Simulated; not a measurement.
# C_O in Li3VO4 (Pmn2_1), charge 0, part 2 of 2

How does the lattice of Li3VO4 (Pmn2_1) respond to C_O at charge 0, and which states lie at the filling edge? The model is a cell of 64 host atoms with 1 O taken out and 1 C put in.

Plane-wave PAW DFT, PBEsol; relaxation and single points of a defect supercell.

So far: Set-up; Geometry, PBEsol.

## Step 3: Levels and charges at this geometry

Level of this step: plane-wave PAW DFT, PBEsol; single point of a neutral defect supercell on the structure relaxed with PBEsol.

This run also reports how far each state near the gap is spread, and the spin density at the nuclei.

The input, q0_M2.point/input.yaml:

```yaml
crystal:
  checkpoint: "../q0_M2.relax.run"
  host: checkpoint
basis:
  ecutwfc: 420
  xc_grid: 2
hamiltonian:
  xc: pbesol
kpoints:
  mp_grid: { grid: [1, 1, 1] }
magnetization:
  spin_polarized: true
  initial_magnetization: 2
  spin_locking: { lock_magnetization: hard }
scf:
  occupations: { method: fermi_dirac, width: 0.01 }
  max_iter: 80
output:
  forces: true
  eigenvalues: true
  charged_corrections:
    epsilon: [3.25, 3.13, 3.33]
    static_epsilon: [6.65, 6.29, 7.7]
    defect_position: [0.645462, 0.66861, 0.702971]
  eigenstates: { localisation: true }
  populations: true
  efg: {}
  band_densities: [{ bands: [v1, v1] }, { bands: [c1, c1] }]
  write_density: true
  write_potential: true
  volumetric_format: npy
checkpoint:
  read: "../q0_M2.relax.run"
  write: "../q0_M2.point.run"
  compress: false
  write_wavefunctions: false
  write_every: 100000
```

The run is started by

```
dft run input.yaml --threads 2 --pin off --max-ram 3768MiB --backend cpu --events-out ev --progress --plain --runs-dir out
```

Numbers of over 12 decimals in the logs are rounded to 6 here.

What it wrote:

```text
[...]
crystal.checkpoint: the structure is that of <dir>, a `relax` run, at its step 6: its result, under pbesol at a charge of 0 e; 64 atoms read, 0 with a starting moment; crystal.structure_sha256 for this input is
[...]
Crystal: 64 atoms, lattice volume = 670.475 Å³
Basis set: ecut = 420 eV, 13091 PW (Γ), exchange–correlation on 144×144×144 points (8 copies of the dense FFT grid, shifted against one another)
Bands: 248, of which v1, the nominal top of the filled ones, is band 183 counted from 1 (182 counted from 0)
Symmetry: 1 space group operations
[...]
k-points: 1
[...]
Starting moments: Σ|m| = 2 μB on 64 of 64 sites; this step starts from the density that it was given
[...]
SCF iter   2: F=-45652.799689 eV  HF=-45652.799689 eV  |F-HF|=1.73e-9  |Δ(HF+E_count)|=   7.77e-9  Δρ=5.29e-7 (↑4.20e-7 ↓5.29e-7)  dr2=1.02e-8  dr2_m=1.73e-10  M=2.000 μB ∫|m|=2.093 μB  ethr=1.69e-11  ⟨swp⟩=5.5  Hψ=1857  notcnv=0
SCF 1 converged in 2 iterations: F = -45652.799689 eV  dr2 = 1.02e-8
[...]
SCF converged after 2 iterations
Magnetization: 2.0000 μB (184.0000 up, 182.0000 down)
Absolute magnetization: 2.1163 μB (∫|ρ↑−ρ↓|, with the PAW one-centre terms)
[...]
Per-site moments (μB) at R_I (Å): [(0.000293937, 0.793113), (3.2959288416970036e-5, 0.801149), (1.4368586616748607e-5, 0.800923), [... 61 left out ...]
Free energy (F): -45652.799689 eV
[...]
Internal energy: -45652.799689 eV  (E = F + TS)
E sigma→0 (E₀):  -45652.799689 eV
Fermi energy:    5.154494 (↑ 5.744784, ↓ 5.154494) eV
[...]
--- Forces (eV/Å), atoms counted from 1 ---
  atom   1  Li     0.00157290    -0.00092852     0.00094628
  atom   2  Li    -0.00018030     0.00059565     0.00285769
  [... 7 atoms left out ...]
  atom  10  Li    -0.00096135     0.00378790    -0.00031887
  [... 2 atoms left out ...]
  atom  13  Li    -0.00041018     0.00146217     0.00067296
  [... 2 atoms left out ...]
  atom  16  Li     0.00120654    -0.00093730    -0.00188528
  [... 7 atoms left out ...]
  atom  24  Li    -0.00302115    -0.00348877    -0.00003052
  [... 7 atoms left out ...]
  atom  32  V     -0.00107806    -0.00015711    -0.00736956
  [... 14 atoms left out ...]
  atom  47  O     -0.00180608    -0.00123357     0.00176258
  [... 4 atoms left out ...]
  atom  52  C      0.00418606    -0.00208034    -0.00173539
  [... 3 atoms left out ...]
  atom  56  O      0.00162436     0.00288772     0.00284891
  [... 4 atoms left out ...]
  atom  61  O     -0.00085421     0.00191679     0.00400647
  [... 2 atoms left out ...]
  atom  64  O      0.00068556    -0.00034142     0.00453074
  max |Σ_I F_I| component: 2.77e-5 eV/Å
--- PAW observables at the nuclei: V_zz in 10²¹ V/m², potentials from the cell's mean, atoms counted from 1 ---
  [... 18 lines on atoms farther from the defect left out ...]
  atom  10  Li V_zz =    +0.088713   η = 0.3763   by run symmetry: allowed
            electrostatic potential = -167.846053 V   contact ρ = 93.111557 e/Å³   contact ρ_s (e/Å³): all electrons +0.092522, valence +0.092361
  [... 4 lines on atoms farther from the defect left out ...]
  atom  13  Li V_zz =    +0.041560   η = 0.9364   by run symmetry: allowed
[...]
atom  16  Li V_zz =    +0.135339   η = 0.5328   by run symmetry: allowed
[...]
atom  24  Li V_zz =    -0.058909   η = 0.9856   by run symmetry: allowed
[...]
atom  32  V  V_zz =    +2.816986   η = 0.5106   by run symmetry: allowed
[...]
atom  47  O  V_zz =    +1.862200   η = 0.6184   by run symmetry: allowed
[...]
atom  52  C  V_zz =    -5.711339   η = 0.0108   by run symmetry: allowed
[...]
atom  56  O  V_zz =    +1.821894   η = 0.4820   by run symmetry: allowed
[...]
atom  61  O  V_zz =    +1.923834   η = 0.7019   by run symmetry: allowed
[...]
atom  64  O  V_zz =    +1.724437   η = 0.1989   by run symmetry: allowed
[...]
--- Band table (eV) ---
[...]
--- Löwdin populations: 64 sites ---
  site symbol       q [e]    m [muB]
     0     Li      2.2631    -0.0002
     1     Li      2.2612     0.0003
  [... 7 atoms left out ...]
     9     Li      2.2826     0.0056
  [... 2 atoms left out ...]
    12     Li      2.2630    -0.0002
  [... 2 atoms left out ...]
    15     Li      2.2778     0.0053
  [... 7 atoms left out ...]
    23     Li      2.2820     0.0036
  [... 7 atoms left out ...]
    31      V     11.7970     0.0767
  [... 14 atoms left out ...]
    46      O      6.8138     0.0913
  [... 4 atoms left out ...]
    51      C      4.6894     1.5322
  [... 3 atoms left out ...]
    55      O      6.8119     0.0892
  [... 4 atoms left out ...]
    60      O      6.8068     0.1026
  [... 2 atoms left out ...]
    63      O      6.8014     0.0101
  spilling = 0.006136 (of n_electrons = 366.000000)
--- Band densities, each state counted as filled ---
  window                                       electrons  max residual (eV)  cut levels
  bands: [v1, v1]                    1.000000 + 1.000000             5.3e-5           0
  bands: [c1, c1]                    1.000000 + 1.000000             5.1e-5           0
```

The job ended after 30 s (2 threads of Arm Neoverse V1, shared host; peak memory 1.3 GiB).

From eigenstates.tsv, first k-point; energies on the run's zero. The participation number counts the atoms that a state is spread over, of 64; bands count from 0.

| spin | band | energy (eV) | occupation | participation | largest share on | share |
| --- | --- | --- | --- | --- | --- | --- |
| down | 176 | 2.916 | 1.00 | 19.9 | O49 | 0.09 |
| down | 177 | 2.936 | 1.00 | 22.6 | O34 | 0.11 |
| down | 178 | 2.960 | 1.00 | 23.8 | O42 | 0.08 |
| down | 179 | 3.014 | 1.00 | 31.2 | O46 | 0.06 |
| down | 180 | 3.016 | 1.00 | 29.8 | O49 | 0.06 |
| down | 181 | 4.536 | 1.00 | 2.9 | C52 | 0.53 |
| down | 182 | 5.778 | 0.00 | 3.8 | C52 | 0.45 |
| down | 183 | 5.782 | 0.00 | 4.0 | C52 | 0.43 |
| down | 184 | 7.164 | 0.00 | 12.7 | V30 | 0.14 |
| down | 185 | 7.173 | 0.00 | 13.4 | V26 | 0.13 |
| down | 186 | 7.217 | 0.00 | 8.4 | V29 | 0.25 |
| up | 178 | 2.947 | 1.00 | 24.8 | O42 | 0.09 |
| up | 179 | 3.003 | 1.00 | 25.7 | O36 | 0.06 |
| up | 180 | 3.008 | 1.00 | 26.0 | O46 | 0.07 |
| up | 181 | 3.934 | 1.00 | 2.7 | C52 | 0.56 |
| up | 182 | 4.262 | 1.00 | 2.9 | C52 | 0.57 |
| up | 183 | 4.334 | 1.00 | 3.1 | C52 | 0.55 |
| up | 184 | 7.160 | 0.00 | 12.6 | V30 | 0.13 |
| up | 185 | 7.167 | 0.00 | 13.7 | V26 | 0.14 |
| up | 186 | 7.213 | 0.00 | 9.2 | V29 | 0.22 |
| up | 187 | 7.220 | 0.00 | 10.1 | V25 | 0.22 |
| up | 188 | 7.228 | 0.00 | 10.3 | V31 | 0.23 |

Under PBEsol at the zone centre alone, the highest filled state is spin down, spread over 3 of 64 atoms, and the lowest empty one, 1.24 eV above it, is spin down, spread over 4 of 64 atoms.

Löwdin populations of the atoms near the centre, and their excess over far atoms of the same element, which can also hold differences between inequivalent host sites (the log counts sites from 0):

| atom | distance from the centre (Å) | electrons | excess |
| --- | --- | --- | --- |
| C52 | 0.07 | 4.689 | - |
| V32 | 1.95 | 11.797 | 0.115 |
| Li10 | 2.10 | 2.283 | 0.021 |
| Li24 | 2.13 | 2.282 | 0.020 |
| Li16 | 2.15 | 2.278 | 0.016 |
| O61 | 2.88 | 6.807 | -0.005 |
| Li13 | 2.91 | 2.263 | 0.001 |
| O47 | 2.92 | 6.814 | 0.002 |

The largest moments in the atoms' spheres: C52 0.79, O61 0.08, O47 0.07, O56 0.07, V32 0.03, Li10 0.01 μB.

Isotropic hyperfine couplings from the contact spin densities (Fermi contact term with core polarisation, no dipolar part), the largest:

| atom | isotope | distance from the centre (Å) | contact spin density (e/Å³) | A (MHz) |
| --- | --- | --- | --- | --- |
| V32 | 51V | 1.95 | -0.469 | -40.9 |
| Li10 | 7Li | 2.10 | 0.0925 | 11.9 |
| Li24 | 7Li | 2.13 | 0.0780 | 10.0 |
| Li16 | 7Li | 2.15 | 0.0668 | 8.6 |
| C52 | 13C | 0.07 | 0.0903 | 7.5 |
| O64 | 17O | 3.13 | 0.149 | -6.7 |
| V29 | 51V | 4.68 | 0.0637 | 5.6 |
| O41 | 17O | 3.16 | 0.0980 | -4.4 |
| O58 | 17O | 3.20 | 0.0900 | -4.0 |
| O40 | 17O | 3.18 | 0.0569 | -2.6 |

Spin density in the bc plane at fractional x = 0.645, through the centre, with atoms of Li and V and O and C within 0.45 Å of it.

Values in e/Å³, 13 rows by 16 columns, each cell a mean:
```
 0.00  0.00  0.00  0.00  0.00  0.00  0.00  0.00  0.00  0.00  0.00  0.00  0.00  0.00  0.00  0.00
 0.00  0.00  0.00  0.00  0.00  0.00  0.00  0.00  0.00  0.01  0.02  0.02  0.00  0.00  0.00  0.00
 0.00  0.00  0.00  0.00  0.00  0.00  0.00  0.00  0.02  0.07  0.19  0.11  0.01  0.00  0.00  0.00
 0.00  0.00  0.00  0.00  0.00  0.00  0.00  0.01  0.03  0.10  0.52  0.18  0.00  0.00  0.00  0.00
 0.00  0.00  0.00  0.00  0.00 -0.01  0.00  0.04  0.01  0.06  0.37  0.21  0.03  0.00  0.00  0.00
 0.00  0.00  0.00  0.00  0.00  0.00  0.00  0.00  0.01  0.03  0.06  0.03  0.01  0.00  0.00  0.00
 0.00  0.00  0.00  0.00  0.00  0.01  0.09  0.09  0.02  0.00  0.00  0.00  0.00  0.00  0.00  0.00
 0.00  0.00  0.00  0.00  0.00  0.01  0.02  0.05  0.01  0.00  0.00  0.00  0.00  0.00  0.00  0.00
 0.00  0.00  0.00  0.00  0.00  0.00  0.00  0.00  0.00  0.00  0.00  0.00  0.00  0.00  0.00  0.00
 0.00  0.00  0.00  0.00  0.00  0.00  0.00  0.00  0.00  0.00  0.00  0.00  0.00  0.00  0.00  0.00
 0.00  0.00  0.00  0.00  0.00  0.00  0.00  0.00  0.00  0.00  0.00  0.00  0.00  0.00  0.00  0.00
 0.00  0.00  0.00  0.00  0.00  0.00  0.00  0.00  0.00  0.00  0.00  0.00  0.00  0.00  0.00  0.00
 0.00  0.00  0.00  0.00  0.00  0.00  0.00  0.00  0.00  0.00  0.00  0.00  0.00  0.00  0.00  0.00
```
Columns run along b (9.6 Å), rows up along c (9.6 Å). Atoms in or near the plane, at fractional coordinates: Li at (0.25, 0.84), Li at (0.75, 0.33), Li at (0.25, 0.41), Li at (0.76, 0.93), V at (0.00, 0.58), V at (0.50, 0.09), V at (0.00, 0.17), V at (0.48, 0.66), O at (0.44, 0.47), O at (0.95, 0.98), O at (0.17, 0.20), C at (0.66, 0.70).

Electrostatic potential energy in the bc plane at fractional x = 0.645, through the centre, with atoms of Li and V and O and C within 0.45 Å of it. With pseudopotentials it is smooth inside the atoms' cores, unlike the true potential.

Ten even steps from '0' (-31 eV) to '9' (10 eV), each cell a mean:
```
499999999966899999864588100
899999877899999999731378523
999999744799999999742589999
999998644799999999887899999
999888877899999998889999999
996338999998777874259999999
875248999984224730018999999
433689999851111530038999987
001589999841211674589999973
001589999851114899999999862
224799999985358999999998433
778999999961039999999996126
999998778820029999999997579
999985236851169999998789999
999984137998899999986458999
999986578999999999985358999
999998899999999987887689999
678733799999999842599999987
125200499999987732699999841
113100599999752247999998511
115656999998510037999998511
147999999997410038999998621
689999999963332368999999853
499999999831577889998899400
```
Columns run along b (9.6 Å; values clipped at the 3rd and 97th percentile), rows up along c (9.6 Å). Atoms in or near the plane, at fractional coordinates: Li at (0.25, 0.84), Li at (0.75, 0.33), Li at (0.25, 0.41), Li at (0.76, 0.93), V at (0.00, 0.58), V at (0.50, 0.09), V at (0.00, 0.17), V at (0.48, 0.66), O at (0.44, 0.47), O at (0.95, 0.98), O at (0.17, 0.20), C at (0.66, 0.70).

Valence density in the bc plane at fractional x = 0.645, through the centre, with atoms of Li and V and O and C within 0.45 Å of it. It is the smooth field of the valence electrons, not physical close to the nuclei.

Values in e/Å³, 13 rows by 16 columns, each cell a mean:
```
 1  0  0  0  0  0  1  0  0  0  0  1  2  0  3  5
 0  0  0  0  1  0  0  0  0  0  0  1  1  0  0  0
 0  1  1  0  0  0  0  0  0  0  0  0  0  0  0  0
 0  1  2  0  0  0  1  3  2  1  2  1  0  0  0  0
 4  2  0  0  0  0  3 10  4  1  1  1  0  0  0  1
 3  1  0  0  0  0  1  2  1  0  0  0  0  0  1  2
 0  0  0  0  0  0  3  5  1  0  0  0  0  1  2  1
 0  0  0  2  2  0  2  2  0  0  0  0  0  0  0  0
 0  0  0  1  0  0  0  0  0  0  0  0  1  0  0  0
 1  0  2  2  0  0  0  0  0  1  2  1  0  0  0  0
 8  2  5  3  0  0  0  0  1  2  1  0  0  0  1  6
 4  1  1  0  0  0  0  1  5  2  0  0  0  0  1  4
 1  0  0  0  0  1  2  2  1  0  0  0  0  0  1  3
```
Columns run along b (9.6 Å), rows up along c (9.6 Å). Atoms in or near the plane, at fractional coordinates: Li at (0.25, 0.84), Li at (0.75, 0.33), Li at (0.25, 0.41), Li at (0.76, 0.93), V at (0.00, 0.58), V at (0.50, 0.09), V at (0.00, 0.17), V at (0.48, 0.66), O at (0.44, 0.47), O at (0.95, 0.98), O at (0.17, 0.20), C at (0.66, 0.70).

From the caveats of place-levels on the PBEsol run of this state at the zone centre alone, each cut to its opening words:

- charge 0 (2 μB): its only k-point is the zone centre, where a defect's energies can be off by tenths of an eV or more
- charge 0 (2 μB): its displacements don't fall off away from the defect: farther atoms stand 0.014 Å off the host's places
- charge 0 (2 μB): flagged: stability check not made

## Step 4: Outcome

```json
{
 "charge": "0",
 "total moment": "2.00 μB, locked in the input",
 "energy gained in the first finished relaxation of this state as set up": "1.90 eV, from the randomly displaced start",
 "largest displacement from the ideal sites": "0.23 Å",
 "neighbours of C52": "V 1.89, Li 2.14, Li 2.14, Li 2.20, O 2.82, O 2.87, Li 2.87, O 2.89 Å",
 "move of C52 off its site": "0.07 Å",
 "highest filled state at the first k-point": "spin down, spread over 3 of 64 atoms",
 "lowest empty state at the first k-point": "1.24 eV above it, spin down, spread over 4 of 64 atoms",
 "largest contact hyperfine coupling": "-41 MHz (51V, V32)"
}
```

In words: At charge 0 the cell relaxes by 1.90 eV from its start (a figure that depends in part on that start) in its first finished relaxation; after the last one (PBEsol) atoms stand up to 0.23 Å from the ideal sites; at the first k-point the highest filled state is spread over 3 of 64 atoms and the lowest empty one lies 1.24 eV above it. place-levels (PBEsol) holds charge 0 at 2 μB (lowest) and 0 μB (0.73 eV over the lowest), and puts (0/−1) at 2.95 eV above the valence top, with a gap of 4.12 eV. The energy fell by 1.902 eV from the randomly displaced start; against the sites as typed, V32 ends farthest off, by 0.23 Å, once the mean shift is taken out. Keep in mind: sampling at the zone centre alone can move energies of charged and open-shell states by tenths of an eV or more in cells of this size; PBEsol makes the gap too small and tends to spread out bound carriers.

[Logs are printed without paths, hosts, clocks, repeated set-up lines and the standing remarks that a program may print on its own settings, such as how far it seeks lower states.]

[Hosts, paths, dates, database ids (printed as entryN), source tags and the programs' standing remarks are cut or masked in the printed files.]

[A defect's name tells the site on which it was built; relaxed atoms can leave that site.]

[For some hosts the program warned that the k-mesh of the response run may be too coarse for force constants and the static dielectric constant; such warnings are not shown here.]
